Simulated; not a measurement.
# V_O in SiO2 (P3_121), charge −1, part 2 of 2

One charge state (−1) of a vacancy in SiO2 (P3_121), run in a cell of 72 host atoms with 1 O taken out.

Plane-wave PAW DFT, r2SCAN; relaxation and single points of a defect supercell at fixed charge in a uniform background.

So far. Step 2 (Geometry, r2SCAN): Among the atoms that came to bonding distance: Si10–Si29 2.46 Å (from 3.06).

### Step 3. Single point

Level of this step: plane-wave PAW DFT, r2SCAN; single point of a charged defect supercell on the structure relaxed with r2SCAN; PAW set soft_1.

The relaxed structure is kept and the sampling changed to a 2×2×2 shifted mesh. This run also reports how far each state near the gap is spread, and the spin density at the nuclei.

The sampling is now a 2×2×2 shifted mesh.

Contents of qm1_M1.point/input.yaml:

```yaml
crystal:
  checkpoint: "../qm1_M1.relax.run"
  host: checkpoint
total_charge: -1
basis:
  ecutwfc: 500
  xc_grid: 2
hamiltonian:
  xc: r2scan
  pseudopotentials: { kind: paw, paw: { folder: soft_1 } }
kpoints:
  mp_grid: { grid: [2, 2, 2], shift: [0.5, 0.5, 0.5] }
magnetization:
  spin_polarized: true
  initial_magnetization: 1
  spin_locking: { lock_magnetization: hard }
scf:
  occupations: { method: fermi_dirac, width: 0.01 }
  max_iter: 80
output:
  forces: true
  eigenvalues: true
  charged_corrections:
    epsilon: [2.49, 2.49, 2.52]
    static_epsilon: [4.64, 4.64, 4.86]
    defect_position: [0.293394, 0.427913, 0.558959]
  eigenstates: { localisation: true }
  populations: true
  efg: {}
checkpoint:
  read: "../qm1_M1.relax.run"
  write: "../qm1_M1.point.run"
  compress: false
  write_wavefunctions: false
  write_every: 100000
```

Command:

```
> dft run input.yaml --threads 8 --pin off --max-ram 22609MiB --backend cpu --events-out ev --progress --plain --runs-dir out
```

Numbers of over 12 decimals in the logs are rounded to 6 here.

Log:

```text
[...]
crystal.checkpoint: the structure is that of <dir>, a `relax` run, at its step 15: its result, under r2scan at a charge of -1 e; 71 atoms read, 0 with a starting moment; crystal.structure_sha256 for this input is
[...]
Crystal: 71 atoms, lattice volume = 908.797 Å³
Basis set: ecut = 500 eV, 23025 PW (Γ), exchange–correlation on 144×144×160 points (8 copies of the dense FFT grid, shifted against one another)
Bands: 261, of which v1, the nominal top of the filled ones, is band 190 counted from 1 (189 counted from 0)
Symmetry: 1 space group operations
[...]
k-points: 4 of 8 (time reversal used)
[...]
Stability of the state it starts from, as read at its close in the collinear treatment: not read, because the mixer in use, unlike msr1, does not test its closes by its own steps (another_mixer); its run was given moments
Starting moments: Σ|m| = 1 μB on 71 of 71 sites; this step starts from the density that it was given
[...]
SCF iter   9: F=-42142.425979 eV  HF=-42142.425979 eV  |F-HF|=7.35e-10  |Δ(HF+E_count)|=   2.51e-9  Δρ=3.17e-7 (↑3.17e-7 ↓2.88e-7)  dr2=3.07e-9  dr2_τ=2.00e-11  dr2_m=7.98e-11  M=1.000 μB ∫|m|=1.125 μB  ethr=2.25e-12  ⟨swp⟩=4.0  Hψ=4562  notcnv=0
SCF 1 converged in 9 iterations: F = -42142.425979 eV  dr2 = 3.07e-9
[...]
this state was not tested for a lower state beside it, because the mixer in use, unlike msr1, does not test its closes by its own steps (another_mixer; see scf.mixing.algorithm and scf.lower_state_search)
SCF converged after 9 iterations
Magnetization: 1.0000 μB (190.0000 up, 189.0000 down)
Absolute magnetization: 1.1289 μB (∫|ρ↑−ρ↓|, with the PAW one-centre terms)
[...]
Per-site moments (μB) at R_I (Å): [(1.7000280127511905e-5, 0.663169), (-0.000396676, 0.660233), (1.9672607242320915e-5, 0.663542), [... 68 left out ...]
Free energy (F): -42142.425979 eV
[...]
Internal energy: -42142.425979 eV  (E = F + TS)
E sigma→0 (E₀):  -42142.425979 eV
Fermi energy:    8.109010 (↑ 8.140768, ↓ 6.105755) eV
[...]
--- Forces (eV/Å), atoms counted from 1 ---
  atom   1  Si    -0.00156142     0.00015684    -0.00155672
  atom   2  Si     0.00919343    -0.00019097     0.00209696
  [... 1 atom left out ...]
  atom   4  O     -0.00260372    -0.01476642    -0.00685832
  [... 4 atoms left out ...]
  atom   9  O     -0.00715861     0.00152298     0.01276944
  atom  10  Si    -0.02015237     0.01712127    -0.00162020
  [... 3 atoms left out ...]
  atom  14  O      0.00011459     0.00682667    -0.02359768
  atom  15  O     -0.00682780     0.00104212    -0.00322653
  [... 9 atoms left out ...]
  atom  25  O      0.00634421     0.00319412     0.00167561
  [... 1 atom left out ...]
  atom  27  Si     0.00044470     0.00265284     0.00020989
  [... 1 atom left out ...]
  atom  29  Si     0.00713717    -0.01867511     0.01839395
  [... 3 atoms left out ...]
  atom  33  O      0.00732893    -0.00262339    -0.00414056
  atom  34  O      0.01618391     0.03022181     0.01604357
  [... 37 atoms left out ...]
  max |Σ_I F_I| component: 7.47e-4 eV/Å
--- PAW observables at the nuclei: V_zz in 10²¹ V/m², potentials from the cell's mean, atoms counted from 1 ---
  [... 6 lines on atoms farther from the defect left out ...]
  atom   4  O  V_zz =    +7.298821   η = 0.4012   by run symmetry: allowed
            electrostatic potential = -619.902009 V   contact ρ = 2154.117741 e/Å³   contact ρ_s (e/Å³): all electrons +0.810628, valence +0.903650
  [... 8 lines on atoms farther from the defect left out ...]
  atom   9  O  V_zz =    +9.436484   η = 0.1943   by run symmetry: allowed
[...]
atom  10  Si V_zz =    -6.335249   η = 0.3902   by run symmetry: allowed
[...]
atom  14  O  V_zz =    +8.873916   η = 0.3100   by run symmetry: allowed
[...]
atom  15  O  V_zz =    +9.746387   η = 0.0769   by run symmetry: allowed
[...]
atom  25  O  V_zz =    +9.144852   η = 0.1842   by run symmetry: allowed
[...]
atom  27  Si V_zz =    -1.641509   η = 0.6526   by run symmetry: allowed
[...]
atom  29  Si V_zz =    -5.153654   η = 0.4453   by run symmetry: allowed
[...]
atom  33  O  V_zz =    +9.814766   η = 0.1749   by run symmetry: allowed
[...]
atom  34  O  V_zz =    +8.388811   η = 0.3227   by run symmetry: allowed
[...]
F Makov-Payne    = n/a  (the rows are of the electrons' constant alone; dft place-levels tells what screens the charge)
[...]
--- Band table (eV; the first three rows and the last of 8) ---
[...]
[... further k-points left out ...]
--- Löwdin populations: 71 sites ---
  site symbol       q [e]    m [muB]
     0     Si      2.2053     0.0008
     1     Si      2.2231     0.0004
  [... 1 atom left out ...]
     3      O      6.7905     0.0693
  [... 4 atoms left out ...]
     8      O      6.7908     0.0013
     9     Si      2.8321     0.2950
  [... 3 atoms left out ...]
    13      O      6.7918     0.0074
    14      O      6.7907     0.0007
  [... 9 atoms left out ...]
    24      O      6.7936     0.0007
  [... 1 atom left out ...]
    26     Si      2.2216     0.0021
  [... 1 atom left out ...]
    28     Si      2.9135     0.4345
  [... 3 atoms left out ...]
    32      O      6.7899     0.0083
    33      O      6.8002     0.0699
  [... 37 atoms left out ...]
  spilling = 0.013800 (of n_electrons = 379.000000)
```

Wall time 2.6 min (8 threads of Arm Neoverse V2, shared host); peak memory 10 GiB; 20 min of CPU time.

Reading the cycles: dr2 is the Hartree energy of the density residual (eV), the measure of convergence; HF is the Harris–Foulkes estimate of the energy, which meets the free energy F at convergence.

Under r2SCAN at a 2×2×2 shifted mesh the largest force component on this structure is 0.03 eV/Å.

From eigenstates.tsv, first k-point; energies on the run's zero. The participation number counts the atoms that a state is spread over, of 71; bands count from 0.

```csv
spin,band,energy (eV),occupation,participation,largest share on,share
down,183,1.841,1.00,28.4,O9,0.08
down,184,1.950,1.00,16.9,O33,0.14
down,185,1.984,1.00,8.9,O14,0.26
down,186,2.106,1.00,10.4,O4,0.17
down,187,2.158,1.00,11.6,O34,0.18
down,188,3.338,1.00,6.1,Si10,0.26
down,189,8.963,0.00,11.1,Si29,0.22
down,190,9.493,0.00,26.7,Si29,0.12
down,191,9.745,0.00,33.3,Si29,0.11
down,192,9.955,0.00,52.0,O22,0.04
down,193,10.309,0.00,49.5,O43,0.04
up,184,1.911,1.00,15.4,O34,0.19
up,185,1.958,1.00,12.6,O14,0.21
up,186,2.071,1.00,11.7,O34,0.15
up,187,2.127,1.00,13.4,O9,0.14
up,188,2.932,1.00,7.5,Si29,0.22
up,189,7.338,1.00,4.8,Si29,0.35
up,190,9.233,0.00,20.1,Si29,0.15
up,191,9.525,0.00,47.1,Si29,0.07
up,192,9.938,0.00,51.6,O22,0.04
up,193,10.264,0.00,49.2,O43,0.04
up,194,10.458,0.00,48.8,Si29,0.06
```

Under r2SCAN at the first k-point of a 2×2×2 shifted mesh, the highest filled state is spin up, spread over 5 of 71 atoms, and the lowest empty one, 1.62 eV above it, is spin down, spread over 11 of 71 atoms.

Löwdin populations of the atoms near the centre, and their excess over far atoms of the same element, which can also hold differences between inequivalent host sites (the log counts sites from 0):

```csv
atom,distance from the centre (Å),electrons,excess
Si29,1.23,2.914,0.708
Si10,1.44,2.832,0.626
O33,2.11,6.790,-0.006
O9,2.38,6.791,-0.005
O14,2.50,6.792,-0.004
O15,2.70,6.791,-0.005
O34,2.78,6.800,0.004
O4,2.81,6.790,-0.006
```

The largest moments in the atoms' spheres: Si29 0.06, O34 0.06, O4 0.06, Si10 0.05, O33 0.01, O14 0.01 μB.

Contact couplings A = (2/3) μ0 ge μB gN μN ρs / (2S h), for each element's most abundant magnetic isotope:

```csv
atom,isotope,distance from the centre (Å),contact spin density (e/Å³),A (MHz)
Si29,29Si,1.23,4.99,-657.3
Si10,29Si,1.44,4.58,-603.3
O34,17O,2.78,1.31,-118.1
O4,17O,2.81,0.811,-72.8
Si64,29Si,3.98,0.0882,-11.6
O50,17O,3.61,0.127,-11.4
Si12,29Si,4.15,0.0682,-9.0
O44,17O,3.54,0.0857,-7.7
O35,17O,5.29,0.0783,-7.0
O69,17O,3.59,0.0770,-6.9
```

From the caveats of place-levels on the r2SCAN run of this state at a 2×2×2 shifted mesh, each cut to its opening words:

- charge −1 (1 μB): its displacements don't fall off away from the defect: farther atoms stand 0.062 Å off the host's places
- charge −1 (1 μB): flagged: stability check not made

### Step 4. Results

- charge: −1
- total moment: 1.00 μB, locked in the input
- energy gained in the first finished relaxation of this state as set up: 3.64 eV, from the randomly displaced start
- largest displacement from the ideal sites: 0.56 Å
- atoms nearest to the centre: Si 1.23, Si 1.44, O 2.11, O 2.38, O 2.50, O 2.70 Å
- highest filled state at the first k-point: spin up, spread over 5 of 71 atoms
- lowest empty state at the first k-point: 1.62 eV above it, spin down, spread over 11 of 71 atoms
- largest contact hyperfine coupling: -657 MHz (29Si, Si29)

At charge −1 the cell relaxes by 3.64 eV from its start (a figure that depends in part on that start) in its first finished relaxation; after the last one (r2SCAN) atoms stand up to 0.56 Å from the ideal sites; at the first k-point the highest filled state is spread over 5 of 71 atoms and the lowest empty one lies 1.62 eV above it. place-levels (r2SCAN) holds charge −1 at 1 μB, and puts (0/−1) at 6.77 eV above the valence top, with a gap of 6.60 eV. The energy fell by 3.645 eV from the randomly displaced start; against the sites as typed, O33 ends farthest off, by 0.56 Å, once the mean shift is taken out. Against a neutral run at the same places, place-levels reads the difference in charge as narrow (1.05 Å where it is widest against the cell, wide from 1.48 Å); the carrier so read can be that of either run. What this leaves open: r2SCAN makes the gap too small and tends to spread out bound carriers.

[Logs are printed without paths, hosts, clocks, repeated set-up lines and the standing remarks that a program may print on its own settings, such as how far it seeks lower states.]

[Hosts, paths, dates, database ids (printed as entryN), source tags and the programs' standing remarks are cut or masked in the printed files.]

[A defect's name tells the site on which it was built; relaxed atoms can leave that site.]

[For some hosts the program warned that the k-mesh of the response run may be too coarse for force constants and the static dielectric constant; such warnings are not shown here.]
